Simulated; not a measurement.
# LaN: band edges against volume, part 3 of 4

Wanted: the band edges of LaN over a range of volumes. The cell was relaxed beforehand at this level; its volume lies 5.1 % under that of the starting entry.

DFT LDA, scalar-relativistic, plane waves, PAW.

So far, gap on the ground-state mesh (eV): step 2 (tighter thresholds) 0.926; step 5 (curvature at the band edges, V/V0 1.06) 0.964; step 8 (effective masses, V/V0 1.03) 0.939.

**10. Band mesh and path, V/V0 0.97**

input.yaml

```yaml
crystal:
  lattice:
    - [4.0922519122, -2.856e-07, 0.0]
    - [-2.0461257088, 3.5439942574, 0.0]
    - [0.0, 0.0, 5.5717481265]
  atoms:
    - { symbol: La, position: [0.3333333333, 0.6666666667, 0.9877866392] }
    - { symbol: La, position: [0.6666666667, 0.3333333333, 0.4877866392] }
    - { symbol: "N", position: [0.3333333333, 0.6666666667, 0.4222133608] }
    - { symbol: "N", position: [0.6666666667, 0.3333333333, 0.9222133608] }
kpoints:
  mp_grid: { grid: [9, 9, 6] }
  band_path:
    path:
      - [[0.0, 0.0, 0.0], [0.5, 0.0, 0.0], [0.33333333, 0.33333333, 0.0], [0.0, 0.0, 0.0], [0.0, 0.0, 0.5], [0.5, 0.0, 0.5], [0.33333333, 0.33333333, 0.5], [0.0, 0.0, 0.5]]
      - [[0.5, 0.0, 0.5], [0.5, 0.0, 0.0]]
      - [[0.33333333, 0.33333333, 0.5], [0.33333333, 0.33333333, 0.0]]
    npoints: 8
hamiltonian:
  xc: lda
scf:
  occupations: { method: gaussian, width: 0.01 }
  n_extra_bands: 10
output:
  eigenvalues: true
  boltztrap: { nscf_kmesh: [12, 12, 8] }
checkpoint:
  read: start.run
  write: ck
  compress: false
  write_wavefunctions: false
  write_every: 100000
```

Command:

```console
$ dft run input.yaml --threads 4 --pin off --max-ram 8192MiB --backend cpu --events-out ev --progress --plain --runs-dir out
```

Numbers of over 12 decimals in the logs are rounded to 6 here.

The program printed:

```text
[...]
Crystal: 4 atoms, lattice volume = 80.807 Å³
Basis set: ecut = 420 eV, 1579 PW (Γ)
Bands: 26, of which v1, the nominal top of the filled ones, is band 16 counted from 1 (15 counted from 0)
Symmetry: 12 space group operations
[...]
k-points: 48 of 486 (time reversal used)
[...]
--- Band table (eV; the first three rows and the last of 48) ---
  k-point 0: bands = [... 12 lower, 8.4411, 8.4411, 8.9034, 10.1427, 11.4214, 12.8742, 12.8742, 13.6515, ... 6 higher]
  k-point 1: bands = [... 12 lower, 8.3546, 8.3546, 8.5578, 9.7319, 11.6683, 13.0339, 13.0339, 13.4534, ... 6 higher]
  k-point 2: bands = [... 12 lower, 8.1335, 8.1495, 8.1495, 8.8914, 12.1017, 13.0484, 13.3860, 13.3860, ... 6 higher]
  k-point 47: bands = [... 12 lower, 8.6195, 8.6195, 9.7185, 9.7185, 12.0664, 12.0664, 13.6322, 13.6322, ... 6 higher]
[key lines of the parts left out:]
SCF converged after 2 iterations
Free energy (F): -12905.354996 eV
Fermi energy:    10.967338 eV
```

It took 5.3 s on 4 threads of Arm Neoverse V2, shared host; peak memory 0.39 GiB; 20 s of CPU time.

The electronic bands at the labelled points (eV, zero at the Fermi level of the run; v1 is the highest filled band, c1 the lowest empty one):

```
    point     v4     v3     v2     v1    c1    c2    c3    c4
        Γ  -2.53  -2.53  -2.06  -0.82  0.45  1.91  1.91  2.68
  halfway  -2.45  -2.00  -1.80  -1.17  1.09  1.59  1.76  2.48
        M  -2.03  -1.58  -1.38  -0.93  0.82  1.52  1.71  2.70
  halfway  -2.15  -1.67  -1.58  -0.62  0.89  1.07  2.20  2.80
        K  -2.18  -1.78  -1.78  -0.45  0.65  1.05  2.77  2.77
  halfway  -2.40  -2.07  -1.49  -1.24  0.97  1.46  2.06  2.63
        Γ  -2.53  -2.53  -2.06  -0.82  0.45  1.91  1.91  2.68
  halfway  -2.71  -2.71  -2.66  -1.64  0.91  2.23  2.23  2.30
        A  -3.04  -3.04  -2.73  -2.73  1.60  1.60  2.71  2.71
  halfway  -2.59  -2.59  -2.33  -2.33  2.02  2.02  2.66  2.66
        L  -2.06  -2.06  -1.51  -1.51  1.67  1.67  2.68  2.68
  halfway  -2.26  -2.26  -1.33  -1.33  1.37  1.37  2.68  2.68
        H  -2.35  -2.35  -1.25  -1.25  1.10  1.10  2.67  2.67
  halfway  -2.65  -2.65  -2.06  -2.06  1.96  1.96  2.63  2.63
        A  -3.04  -3.04  -2.73  -2.73  1.60  1.60  2.71  2.71
jump to L  -2.06  -2.06  -1.51  -1.51  1.67  1.67  2.68  2.68
  halfway  -1.95  -1.88  -1.80  -1.11  1.24  1.60  2.05  2.86
        M  -2.03  -1.58  -1.38  -0.93  0.82  1.52  1.71  2.70
jump to H  -2.35  -2.35  -1.25  -1.25  1.10  1.10  2.67  2.67
  halfway  -2.25  -2.25  -1.89  -0.67  0.78  1.16  2.67  2.93
        K  -2.18  -1.78  -1.78  -0.45  0.65  1.05  2.77  2.77
```

The path shows an indirect gap of 0.91 eV (valence top at K, conduction bottom at Γ). The least direct gap is 1.10 eV.

**11. Effective masses, V/V0 0.97**

input.yaml, the sections that differ from step 10:

```yaml
kpoints:
  mp_grid: { grid: [9, 9, 6] }
output:
  eigenvalues: true
  eigenstates:
    kpoints:
      - [0.0, 0.0, 0.0]
      - [0.005210417, -0.002605208, 0.0]
      - [0.0, 0.004512354, 0.0]
      - [0.0, 0.0, 0.00709417]
      - [0.003684321, 0.001348555, 0.0]
      - [0.003684321, -0.005032876, 0.0]
      - [0.003684321, -0.00184216, 0.005016336]
      - [0.003684321, -0.00184216, -0.005016336]
      [... 257 more points cut here ...]
# crystal, hamiltonian, scf, checkpoint: as in step 10
```

The program printed:

```text
[...]
Crystal: 4 atoms, lattice volume = 80.807 Å³
Basis set: ecut = 420 eV, 1579 PW (Γ)
Bands: 26, of which v1, the nominal top of the filled ones, is band 16 counted from 1 (15 counted from 0)
Symmetry: 12 space group operations
[...]
k-points: 48 of 486 (time reversal used)
[...]
--- Band table (eV; the first three rows and the last of 48) ---
  k-point 0: bands = [... 12 lower, 8.4411, 8.4411, 8.9034, 10.1427, 11.4214, 12.8742, 12.8742, 13.6515, ... 6 higher]
  k-point 1: bands = [... 12 lower, 8.3546, 8.3546, 8.5578, 9.7319, 11.6683, 13.0339, 13.0339, 13.4534, ... 6 higher]
  k-point 2: bands = [... 12 lower, 8.1335, 8.1495, 8.1495, 8.8914, 12.1017, 13.0484, 13.3860, 13.3860, ... 6 higher]
  k-point 47: bands = [... 12 lower, 8.6195, 8.6195, 9.7185, 9.7185, 12.0664, 12.0664, 13.6322, 13.6322, ... 6 higher]
[key lines of the parts left out:]
SCF converged after 2 iterations
Free energy (F): -12905.354996 eV
Fermi energy:    10.967338 eV
```

Run time: 9 s. Hardware: 4 threads; peak memory 0.52 GiB.

At V/V0 = 0.97 the gap is 0.91 eV, from K to Γ, against 0.94 eV (K to Γ) at 1.03.

**12. Another volume, V/V0 0.94**

The next volume of the series.

The cell differs from the one that the last finished run ended in (a 4.092 → 4.017 Å, b 4.092 → 4.017 Å, c 5.572 → 5.603 Å).

input.yaml

```yaml
crystal:
  lattice:
    - [4.0171446574, -2.804e-07, 0.0]
    - [-2.0085720859, 3.4789494642, 0.0]
    - [0.0, 0.0, 5.6032161186]
  atoms:
    - { symbol: La, position: [0.3333333333, 0.6666666667, 0.9927336548] }
    - { symbol: La, position: [0.6666666667, 0.3333333333, 0.4927336548] }
    - { symbol: "N", position: [0.3333333333, 0.6666666667, 0.4172663452] }
    - { symbol: "N", position: [0.6666666667, 0.3333333333, 0.9172663452] }
kpoints:
  mp_grid: { grid: [9, 9, 6] }
hamiltonian:
  xc: lda
scf:
  occupations: { method: gaussian, width: 0.02 }
output:
  forces: true
  stress: true
  eigenvalues: true
  write_density: true
  write_potential: true
  elf: true
  volumetric_format: npy
relax:
  adjacent_minimum: "off"
  f_tol: 0.001
  max_steps: 60
  cell: { stress_tol: 0.02, fix: [volume] }
```

The program printed:

```text
[...]
Crystal: 4 atoms, lattice volume = 78.307 Å³
Basis set: ecut = 420 eV, 1531 PW (Γ)
Bands: 20, of which v1, the nominal top of the filled ones, is band 16 counted from 1 (15 counted from 0)
Symmetry: 12 space group operations
[...]
k-points: 48 of 486 (time reversal used)
[...]
cell:  # Å, volume = 78.3074 Å³
    - [4.072397, -2.842370421059492e-7, 1.900113583338503e-18]
    - [-2.036198, 3.526799, -1.0085662060904523e-18]
    - [2.650327020530952e-18, 0, 5.452204]
  atoms:
    - { symbol: La, position: [0.333333, 0.666667, 0.983886] }
    - { symbol: La, position: [0.666667, 0.333333, 0.483886] }
    - { symbol: N, position: [0.333333, 0.666667, 0.426114] }
    - { symbol: N, position: [0.666667, 0.333333, 0.926114] }
[key lines of the parts left out:]
SCF converged after 5 iterations
Free energy (F): -12905.280596 eV
Fermi energy:    11.464265 eV
P = ⅓ Tr σ = 6.6753 GPa (66.753 kbar)
```

Elapsed: 16 s, on 4 threads; peak memory 0.4 GiB; 61 s of CPU time.

Relaxation path:

```csv
step,energy less that of the first step (eV),largest force component (eV/Å),pressure (GPa),volume (Å³)
1,0.0000,0.1241,7.52,78.31
2,-0.0095,0.0470,7.12,78.31
3,-0.0135,0.0247,6.66,78.31
4,-0.0138,0.0133,6.69,78.31
5,-0.0139,0.0000,6.70,78.31
6*,-0.0146,0.0003,6.71,78.31
7,-0.0147,0.0002,6.68,78.31
8*,-0.0147,0.0002,6.68,78.31
```

Relaxation steps marked * repeat the geometry before them on a plane-wave basis chosen anew for their cell, so energy and pressure can jump there.

Forces are held to the 12 operations that the run works with; a distortion that breaks them can't arise in this run.

```
conventional cell, symmetrised  before  after  change
                         a (Å)   4.017  4.072  +1.4 %
                         b (Å)   4.017  4.072  +1.4 %
                         c (Å)   5.603  5.452  -2.7 %
              volume (Å³/atom)   19.58  19.58  -0.0 %
```

The atoms that moved most (Å, as changes of fractional coordinates times the final cell):

```
atom     dx     dy      dz  length
  N3  0.000  0.000   0.048   0.048
 La1  0.000  0.000  -0.048   0.048
 La2  0.000  0.000  -0.048   0.048
  N4  0.000  0.000   0.048   0.048
```

The relaxation ends with a largest force component of 1.9e-4 eV/Å.

**13. Band mesh and path, V/V0 0.94**

input.yaml

```yaml
crystal:
  lattice:
    - [4.0723970606, -2.842e-07, 0.0]
    - [-2.0361982842, 3.5267994509, 0.0]
    - [0.0, 0.0, 5.452203849]
  atoms:
    - { symbol: La, position: [0.3333333333, 0.6666666667, 0.9838864607] }
    - { symbol: La, position: [0.6666666667, 0.3333333333, 0.4838864607] }
    - { symbol: "N", position: [0.3333333333, 0.6666666667, 0.4261135393] }
    - { symbol: "N", position: [0.6666666667, 0.3333333333, 0.9261135393] }
kpoints:
  mp_grid: { grid: [9, 9, 6] }
  band_path:
    path:
      - [[0.0, 0.0, 0.0], [0.5, 0.0, 0.0], [0.33333333, 0.33333333, 0.0], [0.0, 0.0, 0.0], [0.0, 0.0, 0.5], [0.5, 0.0, 0.5], [0.33333333, 0.33333333, 0.5], [0.0, 0.0, 0.5]]
      - [[0.5, 0.0, 0.5], [0.5, 0.0, 0.0]]
      - [[0.33333333, 0.33333333, 0.5], [0.33333333, 0.33333333, 0.0]]
    npoints: 8
hamiltonian:
  xc: lda
scf:
  occupations: { method: gaussian, width: 0.01 }
  n_extra_bands: 10
output:
  eigenvalues: true
  boltztrap: { nscf_kmesh: [12, 12, 8] }
checkpoint:
  read: start.run
  write: ck
  compress: false
  write_wavefunctions: false
  write_every: 100000
```

The program printed:

```text
[...]
Crystal: 4 atoms, lattice volume = 78.307 Å³
Basis set: ecut = 420 eV, 1531 PW (Γ)
Bands: 26, of which v1, the nominal top of the filled ones, is band 16 counted from 1 (15 counted from 0)
Symmetry: 12 space group operations
[...]
k-points: 48 of 486 (time reversal used)
[...]
--- Band table (eV; the first three rows and the last of 48) ---
  k-point 0: bands = [... 12 lower, 8.8232, 8.8232, 9.3829, 10.7167, 11.8946, 13.2550, 13.2550, 14.2020, ... 6 higher]
  k-point 1: bands = [... 12 lower, 8.7273, 8.7273, 8.9909, 10.2721, 12.1239, 13.4358, 13.4358, 13.9777, ... 6 higher]
  k-point 2: bands = [... 12 lower, 8.5010, 8.5010, 8.5089, 9.3508, 12.5396, 13.5316, 13.8370, 13.8370, ... 6 higher]
  k-point 47: bands = [... 12 lower, 8.9392, 8.9392, 10.2603, 10.2603, 12.4378, 12.4378, 14.0613, 14.0613, ... 6 higher]
[key lines of the parts left out:]
SCF converged after 2 iterations
Free energy (F): -12905.280596 eV
Fermi energy:    11.464144 eV
```

It took 5.2 s on 4 threads; peak memory 0.39 GiB; 20 s of CPU time.

The electronic bands at the labelled points (eV, zero at the Fermi level of the run; v1 is the highest filled band, c1 the lowest empty one):

```
    point     v4     v3     v2     v1    c1    c2    c3    c4
        Γ  -2.64  -2.64  -2.08  -0.75  0.43  1.79  1.79  2.74
  halfway  -2.54  -2.07  -1.88  -1.14  1.04  1.42  1.76  2.57
        M  -2.06  -1.69  -1.44  -0.97  0.73  1.41  1.47  2.79
  halfway  -2.17  -1.73  -1.62  -0.62  0.65  0.94  2.16  2.88
        K  -2.15  -1.83  -1.83  -0.43  0.51  0.78  2.90  2.90
  halfway  -2.50  -2.12  -1.55  -1.23  0.79  1.43  2.12  2.61
        Γ  -2.64  -2.64  -2.08  -0.75  0.43  1.79  1.79  2.74
  halfway  -2.84  -2.84  -2.76  -1.64  0.86  2.16  2.16  2.31
        A  -3.20  -3.20  -2.85  -2.85  1.56  1.56  2.70  2.70
  halfway  -2.77  -2.77  -2.45  -2.45  2.02  2.02  2.64  2.64
        L  -2.22  -2.22  -1.55  -1.55  1.61  1.61  2.64  2.64
  halfway  -2.44  -2.44  -1.32  -1.32  1.27  1.27  2.63  2.63
        H  -2.52  -2.52  -1.20  -1.20  0.97  0.97  2.60  2.60
  halfway  -2.83  -2.83  -2.15  -2.15  1.94  1.94  2.62  2.62
        A  -3.20  -3.20  -2.85  -2.85  1.56  1.56  2.70  2.70
jump to L  -2.22  -2.22  -1.55  -1.55  1.61  1.61  2.64  2.64
  halfway  -2.11  -1.93  -1.92  -1.15  1.17  1.51  1.88  2.89
        M  -2.06  -1.69  -1.44  -0.97  0.73  1.41  1.47  2.79
jump to H  -2.52  -2.52  -1.20  -1.20  0.97  0.97  2.60  2.60
  halfway  -2.41  -2.41  -1.85  -0.64  0.65  0.94  2.62  2.94
        K  -2.15  -1.83  -1.83  -0.43  0.51  0.78  2.90  2.90
```

For the gap on the ground-state mesh, step 10 gave 0.908 eV; this run, with V/V0 0.94, gives 0.861 eV.

**14. Effective masses, V/V0 0.94**

input.yaml, the sections that differ from step 13:

```yaml
kpoints:
  mp_grid: { grid: [9, 9, 6] }
output:
  eigenvalues: true
  eigenstates:
    kpoints:
      - [0.0, 0.0, 0.0]
      - [0.005185137, -0.002592568, 0.0]
      - [0.0, 0.004490461, 0.0]
      - [0.0, 0.0, 0.006941962]
      - [0.003666445, 0.001342013, 0.0]
      - [0.003666446, -0.005008458, 0.0]
      - [0.003666446, -0.001833223, 0.004908708]
      - [0.003666446, -0.001833223, -0.004908708]
      [... 257 more points cut here ...]
# crystal, hamiltonian, scf, checkpoint: as in step 13
```

The program printed:

```text
[...]
Crystal: 4 atoms, lattice volume = 78.307 Å³
Basis set: ecut = 420 eV, 1531 PW (Γ)
Bands: 26, of which v1, the nominal top of the filled ones, is band 16 counted from 1 (15 counted from 0)
Symmetry: 12 space group operations
[...]
k-points: 48 of 486 (time reversal used)
[...]
--- Band table (eV; the first three rows and the last of 48) ---
  k-point 0: bands = [... 12 lower, 8.8232, 8.8232, 9.3829, 10.7167, 11.8946, 13.2550, 13.2550, 14.2020, ... 6 higher]
  k-point 1: bands = [... 12 lower, 8.7273, 8.7273, 8.9909, 10.2721, 12.1239, 13.4358, 13.4358, 13.9777, ... 6 higher]
  k-point 2: bands = [... 12 lower, 8.5010, 8.5010, 8.5089, 9.3508, 12.5396, 13.5316, 13.8370, 13.8370, ... 6 higher]
  k-point 47: bands = [... 12 lower, 8.9392, 8.9392, 10.2603, 10.2603, 12.4378, 12.4378, 14.0613, 14.0613, ... 6 higher]
[key lines of the parts left out:]
SCF converged after 2 iterations
Free energy (F): -12905.280596 eV
Fermi energy:    11.464144 eV
```

It took 8.8 s on 4 threads; peak memory 0.51 GiB; 34 s of CPU time.

At V/V0 = 0.94 the gap is 0.86 eV, from K to Γ, against 0.91 eV (K to Γ) at 0.97.

**15. Another volume, V/V0 0.9**

The next volume of the series.

The cell differs from the one that the last finished run ended in (a 4.072 → 3.959 Å, b 4.072 → 3.959 Å, c 5.452 → 5.523 Å).

input.yaml

```yaml
crystal:
  lattice:
    - [3.9593359774, -2.763e-07, 0.0]
    - [-1.9796677494, 3.4288856767, 0.0]
    - [0.0, 0.0, 5.522583093]
  atoms:
    - { symbol: La, position: [0.3333333333, 0.6666666667, 0.9927336548] }
    - { symbol: La, position: [0.6666666667, 0.3333333333, 0.4927336548] }
    - { symbol: "N", position: [0.3333333333, 0.6666666667, 0.4172663452] }
    - { symbol: "N", position: [0.6666666667, 0.3333333333, 0.9172663452] }
kpoints:
  mp_grid: { grid: [9, 9, 6] }
hamiltonian:
  xc: lda
scf:
  occupations: { method: gaussian, width: 0.02 }
output:
  forces: true
  stress: true
  eigenvalues: true
relax:
  adjacent_minimum: "off"
  f_tol: 0.001
  max_steps: 60
  cell: { stress_tol: 0.02, fix: [volume] }
```

The program printed:

```text
[...]
Crystal: 4 atoms, lattice volume = 74.975 Å³
Basis set: ecut = 420 eV, 1483 PW (Γ)
Bands: 20, of which v1, the nominal top of the filled ones, is band 16 counted from 1 (15 counted from 0)
Symmetry: 12 space group operations
[...]
k-points: 48 of 486 (time reversal used)
[...]
cell:  # Å, volume = 74.9752 Å³
    - [4.031552, -2.813496474025397e-7, 1.9230208724361928e-17]
    - [-2.015776, 3.491427, -9.538962933811067e-18]
    - [2.6822787006720605e-17, 1.226319577608338e-19, 5.326506]
  atoms:
    - { symbol: La, position: [0.333333, 0.666667, 0.980250] }
    - { symbol: La, position: [0.666667, 0.333333, 0.480250] }
    - { symbol: N, position: [0.333333, 0.666667, 0.429750] }
    - { symbol: N, position: [0.666667, 0.333333, 0.929750] }
[key lines of the parts left out:]
SCF converged after 5 iterations
Free energy (F): -12905.080512 eV
Fermi energy:    12.135061 eV
P = ⅓ Tr σ = 12.8144 GPa (128.144 kbar)
```

The job ended after 19 s (4 threads; peak memory 0.39 GiB; 70 s of CPU time).

The relaxation ends with a largest force component of 2.0e-5 eV/Å.

**16. Band mesh and path, V/V0 0.9**

input.yaml

```yaml
crystal:
  lattice:
    - [4.031551901, -2.813e-07, 0.0]
    - [-2.0157757069, 3.4914265036, 0.0]
    - [0.0, 0.0, 5.3265064983]
  atoms:
    - { symbol: La, position: [0.3333333333, 0.6666666667, 0.9802498137] }
    - { symbol: La, position: [0.6666666667, 0.3333333333, 0.4802498137] }
    - { symbol: "N", position: [0.3333333333, 0.6666666667, 0.4297501863] }
    - { symbol: "N", position: [0.6666666667, 0.3333333333, 0.9297501863] }
kpoints:
  mp_grid: { grid: [9, 9, 6] }
  band_path:
    path:
      - [[0.0, 0.0, 0.0], [0.5, 0.0, 0.0], [0.33333333, 0.33333333, 0.0], [0.0, 0.0, 0.0], [0.0, 0.0, 0.5], [0.5, 0.0, 0.5], [0.33333333, 0.33333333, 0.5], [0.0, 0.0, 0.5]]
      - [[0.5, 0.0, 0.5], [0.5, 0.0, 0.0]]
      - [[0.33333333, 0.33333333, 0.5], [0.33333333, 0.33333333, 0.0]]
    npoints: 8
hamiltonian:
  xc: lda
scf:
  occupations: { method: gaussian, width: 0.01 }
  n_extra_bands: 10
output:
  eigenvalues: true
  boltztrap: { nscf_kmesh: [12, 12, 8] }
checkpoint:
  read: start.run
  write: ck
  compress: false
  write_wavefunctions: false
  write_every: 100000
```

The program printed:

```text
[...]
Crystal: 4 atoms, lattice volume = 74.975 Å³
Basis set: ecut = 420 eV, 1433 PW (Γ)
Bands: 26, of which v1, the nominal top of the filled ones, is band 16 counted from 1 (15 counted from 0)
Symmetry: 12 space group operations
[...]
k-points: 48 of 486 (time reversal used)
[...]
--- Band table (eV; the first three rows and the last of 48) ---
  k-point 0: bands = [... 12 lower, 9.3710, 9.3710, 10.0012, 11.5217, 12.5439, 13.8313, 13.8313, 14.9074, ... 6 higher]
  k-point 1: bands = [... 12 lower, 9.2619, 9.2619, 9.5626, 11.0321, 12.7550, 14.0362, 14.0362, 14.7069, ... 6 higher]
  k-point 2: bands = [... 12 lower, 9.0070, 9.0070, 9.0279, 10.0084, 13.1592, 14.2110, 14.4953, 14.4953, ... 6 higher]
  k-point 47: bands = [... 12 lower, 9.4234, 9.4234, 11.0108, 11.0108, 12.9931, 12.9931, 14.6994, 14.6994, ... 6 higher]
[key lines of the parts left out:]
SCF converged after 2 iterations
Free energy (F): -12905.080512 eV
Fermi energy:    12.135300 eV
```

It took 5.1 s on 4 threads; peak memory 0.38 GiB.

Electronic bands along the path, in eV, zero at the Fermi level of the run; v1 is the highest filled band, c1 the lowest empty one:

```csv
point,v4,v3,v2,v1,c1,c2,c3,c4
Γ,-2.76,-2.76,-2.13,-0.61,0.41,1.70,1.70,2.77
halfway,-2.63,-2.16,-1.94,-1.07,1.01,1.27,1.76,2.69
M,-2.09,-1.81,-1.45,-0.97,0.63,1.25,1.32,2.92
halfway,-2.22,-1.78,-1.63,-0.57,0.42,0.83,2.13,2.99
K,-2.13,-1.86,-1.86,-0.34,0.38,0.53,2.98,3.04
halfway,-2.60,-2.20,-1.59,-1.17,0.62,1.44,2.17,2.62
Γ,-2.76,-2.76,-2.13,-0.61,0.41,1.70,1.70,2.77
halfway,-2.99,-2.99,-2.90,-1.60,0.81,2.12,2.12,2.34
A,-3.39,-3.39,-2.96,-2.96,1.52,1.52,2.74,2.74
halfway,-2.97,-2.97,-2.58,-2.58,2.05,2.05,2.67,2.67
L,-2.36,-2.36,-1.59,-1.59,1.58,1.58,2.64,2.64
halfway,-2.61,-2.61,-1.29,-1.29,1.19,1.19,2.62,2.62
H,-2.71,-2.71,-1.12,-1.12,0.86,0.86,2.56,2.56
halfway,-3.04,-3.04,-2.25,-2.25,1.95,1.95,2.65,2.65
A,-3.39,-3.39,-2.96,-2.96,1.52,1.52,2.74,2.74
jump to L,-2.36,-2.36,-1.59,-1.59,1.58,1.58,2.64,2.64
halfway,-2.27,-2.03,-1.96,-1.16,1.11,1.44,1.73,2.95
M,-2.09,-1.81,-1.45,-0.97,0.63,1.25,1.32,2.92
jump to H,-2.71,-2.71,-1.12,-1.12,0.86,0.86,2.56,2.56
halfway,-2.58,-2.58,-1.81,-0.54,0.52,0.75,2.60,3.01
K,-2.13,-1.86,-1.86,-0.34,0.38,0.53,2.98,3.04
```

The path shows an indirect gap of 0.70 eV (valence top at K, conduction bottom between K and Γ). The least direct gap is 0.73 eV.

(Part 3 of 4 ends here.)

[Launcher and loader lines and one remark on files are left out of these logs.]

[Logs are printed without paths, hosts, clocks, repeated set-up lines and the standing remarks that a program may print on its own settings, such as how far it seeks lower states.]

[Hosts, paths, dates, database ids (printed as entryN), source tags and the programs' standing remarks are cut or masked in the printed files.]
